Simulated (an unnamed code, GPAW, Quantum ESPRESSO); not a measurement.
# Angle-resolved view of the (100) face of bcc K (4-atom slab), part 4 of 7

Aim: the bands that angle-resolved photoemission would see on the (100) face of bcc K (4-atom slab), and the vacuum level.

unnamed code, Quantum ESPRESSO 7.5 and GPAW 26.7.0; DFT, LDA, plane-wave PAW, default files, scalar-relativistic (the session's first sound run).

So far, work function, upper face (eV): step 3 (relaxing the atoms, LDA) 2.42; step 4 (bands by layer, LDA) 2.39; step 6 (Quantum ESPRESSO: planar potential) 2.40.

### Step 7. Projected DOS and spectra

Level of this step: DFT, LDA, plane waves, ultrasoft GBRV pseudopotentials, scalar-relativistic (Quantum ESPRESSO).

projwfc.x splits the states by atom and shell, which the spectra need, since each shell has its own cross section.

projwfc.in reads:

```
&projwfc
  prefix = 'pes'
  outdir = './tmp'
  filpdos = 'pes'
  ngauss = 0
  degauss = 0.01102
  DeltaE = 0.05
  Emin = -30.23
  Emax = 11.77
/
```

Run with:

```console
OMP_NUM_THREADS=1 mpirun -n 4 projwfc.x -in projwfc.in > projwfc.out
```

The program printed:

```text
[banner, memory and clock lines left out]
Program PROJWFC v.7.5 starts

          URL

     ./tmp/pes.save/

     IMPORTANT: XC functional enforced from input :
     Exchange-correlation= PZ
                           (   1   1   0   0   0   0   0)
     Any further DFT definition will be discarded
     Please, verify this is what you really want

     Gaussian broadening (read from input): ngauss,degauss=   0    0.011020

     Calling projwave ....
     one sub-group per band group will be used

     linear algebra parallelized on   4 procs

  Problem Sizes
  natomwfc =           32
  nx       =           16
  nbnd     =           35
  nkstot   =           15
  npwx     =         4161
  nkb      =           72

     Atomic states used for projection
     (read from pseudopotential files):

     state #   1: atom   1 (K  ), wfc  1 (l=0 m= 1)
     state #   2: atom   1 (K  ), wfc  2 (l=1 m= 1)
     state #   3: atom   1 (K  ), wfc  2 (l=1 m= 2)
     state #   4: atom   1 (K  ), wfc  2 (l=1 m= 3)
     state #   5: atom   1 (K  ), wfc  3 (l=0 m= 1)
     state #   6: atom   1 (K  ), wfc  4 (l=1 m= 1)
     state #   7: atom   1 (K  ), wfc  4 (l=1 m= 2)
     state #   8: atom   1 (K  ), wfc  4 (l=1 m= 3)
     state #   9: atom   2 (K  ), wfc  1 (l=0 m= 1)
     state #  10: atom   2 (K  ), wfc  2 (l=1 m= 1)
     state #  11: atom   2 (K  ), wfc  2 (l=1 m= 2)
     state #  12: atom   2 (K  ), wfc  2 (l=1 m= 3)
     state #  13: atom   2 (K  ), wfc  3 (l=0 m= 1)
     state #  14: atom   2 (K  ), wfc  4 (l=1 m= 1)
     state #  15: atom   2 (K  ), wfc  4 (l=1 m= 2)
     state #  16: atom   2 (K  ), wfc  4 (l=1 m= 3)
[...]
state #  25: atom   4 (K  ), wfc  1 (l=0 m= 1)
     state #  26: atom   4 (K  ), wfc  2 (l=1 m= 1)
     state #  27: atom   4 (K  ), wfc  2 (l=1 m= 2)
     state #  28: atom   4 (K  ), wfc  2 (l=1 m= 3)
     state #  29: atom   4 (K  ), wfc  3 (l=0 m= 1)
     state #  30: atom   4 (K  ), wfc  4 (l=1 m= 1)
     state #  31: atom   4 (K  ), wfc  4 (l=1 m= 2)
     state #  32: atom   4 (K  ), wfc  4 (l=1 m= 3)

 k =   0.0000000000  0.0000000000  0.0000000000
==== e(   1) =   -32.43678 eV ====
     psi = 0.487*[#   1]+0.487*[#  25]+0.007*[#  14]+0.007*[#  22]+0.006*[#  13]
          +0.006*[#  21]
    |psi|^2 = 1.000
==== e(   2) =   -32.43678 eV ====
     psi = 0.480*[#   1]+0.480*[#  25]+0.017*[#  14]+0.017*[#  22]+0.002*[#  13]
          +0.002*[#  21]
    |psi|^2 = 1.000
==== e(   3) =   -32.12237 eV ====
     psi = 0.476*[#   9]+0.476*[#  17]+0.011*[#   6]+0.011*[#  30]+0.007*[#  14]
          +0.007*[#  22]+0.006*[#   5]+0.006*[#  29]
    |psi|^2 = 1.000
==== e(   4) =   -32.11784 eV ====
     psi = 0.478*[#   9]+0.478*[#  17]+0.008*[#  14]+0.008*[#  22]+0.007*[#  13]
          +0.007*[#  21]+0.005*[#   6]+0.005*[#  30]+0.002*[#   5]+0.002*[#  29]

    |psi|^2 = 1.000
==== e(   5) =   -16.11021 eV ====
     psi = 0.495*[#   2]+0.495*[#  26]+0.002*[#  10]+0.002*[#  18]+0.002*[#  14]
          +0.002*[#  22]
    |psi|^2 = 1.000
==== e(   6) =   -16.10964 eV ====
     psi = 0.498*[#   2]+0.498*[#  26]+0.001*[#  13]+0.001*[#  21]
    |psi|^2 = 1.000
==== e(   7) =   -16.08783 eV ====
     psi = 0.246*[#   3]+0.246*[#   4]+0.246*[#  27]+0.246*[#  28]+0.002*[#   7]
          +0.002*[#   8]+0.002*[#  31]+0.002*[#  32]+0.001*[#  11]+0.001*[#  12]
          +0.001*[#  19]+0.001*[#  20]
    |psi|^2 = 1.000
==== e(   8) =   -16.08783 eV ====
     psi = 0.246*[#   3]+0.246*[#   4]+0.246*[#  27]+0.246*[#  28]+0.002*[#   7]
          +0.002*[#   8]+0.002*[#  31]+0.002*[#  32]+0.001*[#  11]+0.001*[#  12]
          +0.001*[#  19]+0.001*[#  20]
    |psi|^2 = 1.000
==== e(   9) =   -16.08745 eV ====
     psi = 0.247*[#   3]+0.247*[#   4]+0.247*[#  27]+0.247*[#  28]+0.002*[#   7]
          +0.002*[#   8]+0.002*[#  31]+0.002*[#  32]+0.001*[#  11]+0.001*[#  12]
          +0.001*[#  19]+0.001*[#  20]
    |psi|^2 = 1.000
==== e(  10) =   -16.08745 eV ====
     psi = 0.247*[#   3]+0.247*[#   4]+0.247*[#  27]+0.247*[#  28]+0.002*[#   7]
          +0.002*[#   8]+0.002*[#  31]+0.002*[#  32]+0.001*[#  11]+0.001*[#  12]
          +0.001*[#  19]+0.001*[#  20]
    |psi|^2 = 1.000
==== e(  11) =   -15.80767 eV ====
     psi = 0.497*[#  10]+0.497*[#  18]+0.001*[#  13]+0.001*[#  21]
    |psi|^2 = 1.000
==== e(  12) =   -15.79531 eV ====
     psi = 0.247*[#  11]+0.247*[#  12]+0.247*[#  19]+0.247*[#  20]
    |psi|^2 = 1.000
==== e(  13) =   -15.79531 eV ====
     psi = 0.247*[#  11]+0.247*[#  12]+0.247*[#  19]+0.247*[#  20]
    |psi|^2 = 1.000
==== e(  14) =   -15.77901 eV ====
     psi = 0.491*[#  10]+0.491*[#  18]+0.003*[#   5]+0.003*[#  29]+0.002*[#   2]
          +0.002*[#   6]+0.002*[#  26]+0.002*[#  30]+0.001*[#  13]+0.001*[#  21]
          +0.001*[#  14]+0.001*[#  22]
    |psi|^2 = 1.000
==== e(  15) =   -15.76795 eV ====
     psi = 0.243*[#  11]+0.243*[#  12]+0.243*[#  19]+0.243*[#  20]+0.005*[#  15]
          +0.005*[#  16]+0.005*[#  23]+0.005*[#  24]
    |psi|^2 = 1.000
==== e(  16) =   -15.76795 eV ====
     psi = 0.243*[#  11]+0.243*[#  12]+0.243*[#  19]+0.243*[#  20]+0.005*[#  15]
          +0.005*[#  16]+0.005*[#  23]+0.005*[#  24]
    |psi|^2 = 1.000
[...]
psi = 0.294*[#  13]+0.294*[#  21]+0.169*[#   5]+0.169*[#  29]+0.023*[#   6]
          +0.023*[#  30]+0.007*[#   9]+0.007*[#  17]+0.004*[#  14]+0.004*[#  22]
          +0.002*[#   1]+0.002*[#  25]
[...]
psi = 0.255*[#   5]+0.255*[#  29]+0.162*[#  14]+0.162*[#  22]+0.072*[#  13]
          +0.072*[#  21]+0.005*[#   1]+0.005*[#  25]+0.003*[#   9]+0.003*[#  17]
          +0.001*[#  10]+0.001*[#  18]
[...]
psi = 0.175*[#  14]+0.175*[#  22]+0.152*[#   6]+0.152*[#  30]+0.142*[#   5]
          +0.142*[#  29]+0.014*[#  13]+0.014*[#  21]+0.005*[#   9]+0.005*[#  17]
          +0.002*[#  10]+0.002*[#  18]+0.001*[#   1]+0.001*[#  25]
[...]
psi = 0.416*[#   6]+0.416*[#  30]+0.020*[#   5]+0.020*[#  29]+0.013*[#  13]
          +0.013*[#  21]+0.012*[#  14]+0.012*[#  22]+0.003*[#   9]+0.003*[#  17]

[...]
+0.005*[#  21]
[...]
+0.001*[#  29]
[...]
+0.010*[#  29]
[...]
+0.013*[#   8]+0.013*[#  31]+0.013*[#  32]
[...]
+0.013*[#   8]+0.013*[#  31]+0.013*[#  32]
[...]
+0.054*[#  16]+0.054*[#  23]+0.054*[#  24]
[...]
+0.054*[#  16]+0.054*[#  23]+0.054*[#  24]
[...]
+0.003*[#  22]+0.002*[#   9]+0.002*[#  17]+0.001*[#   1]+0.001*[#  25]

[...]
psi = 0.059*[#   7]+0.059*[#   8]+0.059*[#  31]+0.059*[#  32]
[...]
+0.063*[#  18]+0.001*[#   2]+0.001*[#  26]+0.001*[#   5]
[...]
psi = 0.247*[#  11]+0.247*[#  12]+0.247*[#  19]+0.247*[#  20]
[...]
+0.001*[#   6]
[...]
+0.005*[#  16]+0.005*[#  23]+0.005*[#  24]
[...]
+0.002*[#  18]+0.001*[#   1]+0.001*[#  25]
[...]
+0.004*[#  31]+0.004*[#  32]+0.002*[#   9]+0.002*[#  17]
[...]
+0.002*[#   6]+0.002*[#  30]+0.001*[#   5]+0.001*[#  29]
[...]
+0.004*[#  21]
[...]
+0.002*[#   7]+0.002*[#   8]+0.002*[#  31]+0.002*[#  32]
[...]
+0.002*[#  13]+0.002*[#  21]
[...]
+0.011*[#  29]+0.001*[#  13]+0.001*[#  21]
[...]
+0.001*[#  22]+0.001*[#   9]+0.001*[#  17]
[...]
+0.010*[#  23]+0.010*[#  24]+0.001*[#   6]+0.001*[#  30]
[...]
+0.011*[#   8]+0.011*[#  31]+0.011*[#  32]
[...]
+0.002*[#  14]+0.002*[#  22]
[...]
k =   0.0000000000  0.2500000000  0.0000000000
[...]
+0.001*[#  29]
[...]
+0.001*[#  18]
[...]
psi = 0.496*[#   2]+0.496*[#  26]
[...]
+0.001*[#  13]+0.001*[#  21]
[...]
+0.002*[#   5]+0.002*[#  29]
[...]
+0.001*[#  28]
[...]
+0.001*[#  15]+0.001*[#  16]+0.001*[#  23]+0.001*[#  24]
[...]
+0.016*[#  31]+0.016*[#  32]+0.001*[#  10]+0.001*[#  18]
[...]
+0.003*[#  32]
[...]
+0.001*[#  18]
[...]
+0.002*[#  23]+0.002*[#  24]+0.002*[#   1]+0.002*[#  25]
[...]
+0.001*[#  15]+0.001*[#  16]+0.001*[#  23]+0.001*[#  24]
[...]
+0.003*[#  15]+0.003*[#  16]+0.003*[#  23]+0.003*[#  24]
[...]
k =   0.0000000000  0.3750000000  0.0000000000
[...]
+0.002*[#   6]+0.002*[#  30]+0.001*[#  14]+0.001*[#  22]
[...]
+0.003*[#  23]+0.003*[#  24]+0.001*[#  14]+0.001*[#  22]
[...]
+0.001*[#  23]+0.001*[#  24]
[...]
+0.002*[#  28]+0.002*[#  30]
[...]
+0.001*[#   5]+0.001*[#  29]
[...]
+0.001*[#  11]+0.001*[#  12]+0.001*[#  19]+0.001*[#  20]
[...]
+0.001*[#  20]+0.001*[#  30]
[...]
+0.001*[#   7]+0.001*[#   8]+0.001*[#  31]+0.001*[#  32]
[...]
+0.001*[#   7]+0.001*[#   8]+0.001*[#  31]+0.001*[#  32]
[...]
k =   0.0000000000 -0.5000000000  0.0000000000
[...]
k =   0.1250000000  0.1250000000  0.0000000000
[...]
psi = 0.497*[#   2]+0.497*[#  26]+0.001*[#  13]+0.001*[#  21]
[...]
k =   0.1250000000  0.2500000000  0.0000000000
[...]
psi = 0.496*[#   2]+0.496*[#  26]
[...]
k =   0.1250000000  0.3750000000  0.0000000000
[...]
k =   0.1250000000 -0.5000000000  0.0000000000
[...]
k =   0.2500000000  0.2500000000  0.0000000000
[...]
psi = 0.492*[#   2]+0.492*[#  26]+0.002*[#  14]+0.002*[#  22]
[...]
psi = 0.496*[#   2]+0.496*[#  26]
[...]
psi = 0.012*[#   7]+0.012*[#   8]+0.012*[#  31]+0.012*[#  32]
[...]
k =   0.2500000000  0.3750000000  0.0000000000
[...]
psi = 0.494*[#   2]+0.494*[#  26]
[...]
k =   0.2500000000 -0.5000000000  0.0000000000
[...]
+0.002*[#  24]+0.002*[#  30]+0.001*[#   2]+0.001*[#  26]
[...]
+0.002*[#  24]+0.002*[#  30]+0.001*[#   2]+0.001*[#  26]
[...]
+0.001*[#   7]+0.001*[#   8]+0.001*[#  31]+0.001*[#  32]
[...]
+0.001*[#   7]+0.001*[#   8]+0.001*[#  31]+0.001*[#  32]
[...]
+0.002*[#  19]+0.002*[#  20]+0.001*[#   1]+0.001*[#  25]
[...]
+0.002*[#  19]+0.002*[#  20]+0.001*[#   1]+0.001*[#  25]
[...]
+0.002*[#  17]+0.002*[#   5]+0.002*[#  29]
[...]
+0.003*[#  30]+0.001*[#   1]+0.001*[#  25]
[...]
k =   0.3750000000  0.3750000000  0.0000000000
[...]
psi = 0.496*[#   1]+0.496*[#  25]
[...]
+0.002*[#  24]+0.002*[#   6]+0.002*[#  30]
[...]
+0.002*[#  32]+0.001*[#  13]+0.001*[#  21]
[...]
+0.002*[#  28]+0.001*[#  14]+0.001*[#  22]
[...]
+0.001*[#  28]
[...]
+0.001*[#  23]+0.001*[#  24]
[...]
+0.001*[#  23]+0.001*[#  24]
[...]
+0.003*[#  26]+0.001*[#  14]+0.001*[#  22]
[...]
+0.006*[#  26]
[...]
+0.001*[#   6]+0.001*[#  30]
[...]
+0.002*[#  23]+0.002*[#  24]
[...]
+0.001*[#  27]+0.001*[#  28]
[...]
+0.001*[#  27]+0.001*[#  28]+0.001*[#  31]+0.001*[#  32]
[...]
+0.099*[#  18]
[...]
+0.001*[#  31]+0.001*[#  32]
[...]
+0.002*[#  19]+0.002*[#  20]
[...]
+0.001*[#  22]
[...]
+0.001*[#  28]
[...]
+0.002*[#  21]
    |psi|^2 = 0.932
==== e(  22) =     1.07138 eV ====
     psi = 0.140*[#   7]+0.140*[#   8]+0.140*[#  31]+0.140*[#  32]+0.088*[#  15]
[...]
+0.001*[#  27]+0.001*[#  28]
    |psi|^2 = 0.919
==== e(  23) =     1.25914 eV ====
     psi = 0.221*[#   5]+0.221*[#  29]+0.137*[#  14]+0.137*[#  22]+0.040*[#  13]
[...]
+0.001*[#   7]+0.001*[#   8]+0.001*[#  31]+0.001*[#  32]
    |psi|^2 = 0.850
==== e(  24) =     1.58799 eV ====
     psi = 0.140*[#  13]+0.140*[#  21]+0.068*[#  15]+0.068*[#  16]+0.068*[#  23]
          +0.068*[#  24]+0.038*[#   6]+0.038*[#  30]+0.017*[#   7]+0.017*[#   8]
          +0.017*[#  31]+0.017*[#  32]+0.003*[#   9]+0.003*[#  17]+0.001*[#   5]
          +0.001*[#  29]
    |psi|^2 = 0.708
==== e(  25) =     1.67741 eV ====
     psi = 0.082*[#  15]+0.082*[#  16]+0.082*[#  23]+0.082*[#  24]+0.067*[#  14]
          +0.067*[#  22]+0.066*[#   6]+0.066*[#  30]+0.037*[#  13]+0.037*[#  21]
          +0.021*[#   5]+0.021*[#  29]+0.002*[#   7]+0.002*[#   8]+0.002*[#  31]
          +0.002*[#  32]+0.001*[#   9]+0.001*[#  17]
    |psi|^2 = 0.723
==== e(  26) =     1.80523 eV ====
     psi = 0.164*[#   7]+0.164*[#   8]+0.164*[#  31]+0.164*[#  32]+0.043*[#  15]
          +0.043*[#  16]+0.043*[#  23]+0.043*[#  24]
    |psi|^2 = 0.827
==== e(  27) =     1.90386 eV ====
     psi = 0.174*[#  14]+0.174*[#  22]+0.142*[#   6]+0.142*[#  30]+0.030*[#   5]
          +0.030*[#  29]+0.024*[#   7]+0.024*[#   8]+0.024*[#  31]+0.024*[#  32]
          +0.023*[#  13]+0.023*[#  21]+0.002*[#  15]+0.002*[#  16]+0.002*[#  23]
          +0.002*[#  24]
    |psi|^2 = 0.844
==== e(  28) =     2.38476 eV ====
     psi = 0.188*[#   6]+0.188*[#  30]+0.035*[#  14]+0.035*[#  22]+0.004*[#  13]
          +0.004*[#  21]+0.003*[#  15]+0.003*[#  16]+0.003*[#  23]+0.003*[#  24]

    |psi|^2 = 0.472
==== e(  29) =     2.50048 eV ====
     psi = 0.083*[#   7]+0.083*[#   8]+0.083*[#  31]+0.083*[#  32]+0.081*[#  15]
          +0.081*[#  16]+0.081*[#  23]+0.081*[#  24]+0.001*[#  11]+0.001*[#  12]
```

This step gave:

```
share of occupied states in no projected shell : 0.0017 of the occupied states in the window
DOS at the Fermi level                         : 3.396 states/eV/cell
```

The DOS has structure finer than the step of the table below, so its rows give means over 1 eV, whole bins alone (the curve runs from -17.9 to 3.62 eV). Peaks (eV: height): total -15.9: 44.4, -15.6: 44.1, 3.1: 13.2; K 4p 0.9: 5.00, 1.8: 5.67, 2.4: 4.32, 3.1: 3.69; K 4s -1.2: 1.35, -0.5: 1.43, 0.1: 1.87, 1.8: 1.20; K 3p -15.9: 44.1, -15.6: 43.7.

Table of DOS by E, zero at the Fermi level; means over each step; values in states/eV/cell:

| E (eV) | total | K 4p | K 4s | K 3p |
| --- | --- | --- | --- | --- |
| -17 | 0 | 0 | 0 | 0 |
| -16 | 20.2 | 0.160 | 0.0218 | 20.0 |
| -15 | 3.77 | 0.0378 | 0.00494 | 3.73 |
| -14 | 0 | 0 | 0 | 0 |
| -13 | 0 | 0 | 0 | 0 |
| -12 | 0 | 0 | 0 | 0 |
| -11 | 0 | 0 | 0 | 0 |
| -10 | 0 | 0 | 0 | 0 |
| -9 | 0 | 0 | 0 | 0 |
| -8 | 0 | 0 | 0 | 0 |
| -7 | 0 | 0 | 0 | 0 |
| -6 | 0 | 0 | 0 | 0 |
| -5 | 0 | 0 | 0 | 0 |
| -4 | 0 | 0 | 0 | 0 |
| -3 | 0 | 0 | 7.8e-6 | 0 |
| -2 | 0.615 | 0.159 | 0.456 | 0 |
| -1 | 2.02 | 0.953 | 1.05 | 0 |
| 0 | 3.48 | 2.03 | 1.34 | 0 |
| 1 | 5.51 | 4.03 | 0.895 | 0 |
| 2 | 7.87 | 4.44 | 0.914 | 0 |
| 3 | 10.6 | 3.25 | 0.859 | 0 |

Simulated valence spectra by photon energy, shown to 13 eV, since a deeper line would dwarf them at some energies; the 100 % can be that line's tail at the edge; this run's widths, added to any smearing of the DOS itself: Gaussian 0.2 eV, Lorentzian 0.05 eV. Intensity against binding energy, zero at the Fermi level; values in % of the maximum within 13 eV:

| binding energy (eV) | 21.2 eV | 60 eV | 1253.6 eV | 1486.7 eV | 9251.7 eV |
| --- | --- | --- | --- | --- | --- |
| -1.0 | 0.470 | 0.744 | 0.864 | 0.823 | 0.546 |
| -0.5 | 1.23 | 1.53 | 1.64 | 1.60 | 1.29 |
| 0.0 | 48.8 | 50.8 | 48.2 | 48.0 | 46.3 |
| 0.5 | 97.9 | 97.8 | 98.1 | 98.1 | 98.2 |
| 1.0 | 83.8 | 83.2 | 85.4 | 86.0 | 90.1 |
| 1.5 | 49.5 | 47.0 | 51.9 | 52.6 | 57.0 |
| 2.0 | 35.7 | 33.2 | 38.6 | 39.4 | 44.9 |
| 2.5 | 1.24 | 1.60 | 1.94 | 1.89 | 1.60 |
| 3.0 | 0.396 | 0.850 | 1.09 | 1.03 | 0.575 |
| 3.5 | 0.225 | 0.727 | 0.972 | 0.895 | 0.386 |
| 4.0 | 0.148 | 0.698 | 0.958 | 0.873 | 0.311 |
| 4.5 | 0.106 | 0.708 | 0.988 | 0.895 | 0.277 |
| 5.0 | 0.0796 | 0.741 | 1.05 | 0.943 | 0.263 |
| 5.5 | 0.0623 | 0.790 | 1.12 | 1.01 | 0.262 |
| 6.0 | 0.0502 | 0.856 | 1.22 | 1.10 | 0.269 |
| 6.5 | 0.0413 | 0.937 | 1.35 | 1.21 | 0.283 |
| 7.0 | 0.0346 | 1.04 | 1.49 | 1.34 | 0.304 |
| 7.5 | 0.0294 | 1.16 | 1.67 | 1.50 | 0.332 |
| 8.0 | 0.0253 | 1.30 | 1.89 | 1.69 | 0.368 |
| 8.5 | 0.0220 | 1.48 | 2.15 | 1.92 | 0.413 |
| 9.0 | 0.0194 | 1.70 | 2.48 | 2.22 | 0.471 |
| 9.5 | 0.0171 | 1.98 | 2.89 | 2.58 | 0.544 |
| 10.0 | 0.0153 | 2.34 | 3.41 | 3.05 | 0.638 |
| 10.5 | 0.0137 | 2.80 | 4.10 | 3.66 | 0.762 |
| 11.0 | 0.0124 | 3.42 | 5.01 | 4.48 | 0.929 |
| 11.5 | - | 4.28 | 6.28 | 5.61 | 1.16 |
| 12.0 | - | 5.50 | 8.09 | 7.23 | 1.49 |
| 12.5 | - | 7.34 | 10.8 | 9.68 | 1.99 |

Spectra as before, but with a recipe of its own (widths, and in some runs the light), which changes peak heights and what is resolved: Gaussian 0.2 eV, Lorentzian 0.05 eV plus 0 times the binding energy, unpolarised light, analyser at 90°, emission 45° from the normal, Fermi edge at 20 K; some photon energies differ too.

(Continued in part 5 of 7.)

[Logs are printed without paths, hosts, clocks, repeated set-up lines and the standing remarks that a program may print on its own settings, such as how far it seeks lower states.]

[Hosts, paths, dates, database ids (printed as entryN), source tags and the programs' standing remarks are cut or masked in the printed files.]

[Maps of the electrostatic potential energy from the unnamed code leave out the sawtooth potential of an applied field or a dipole correction, so their vacuum need not be flat; work functions include it.]
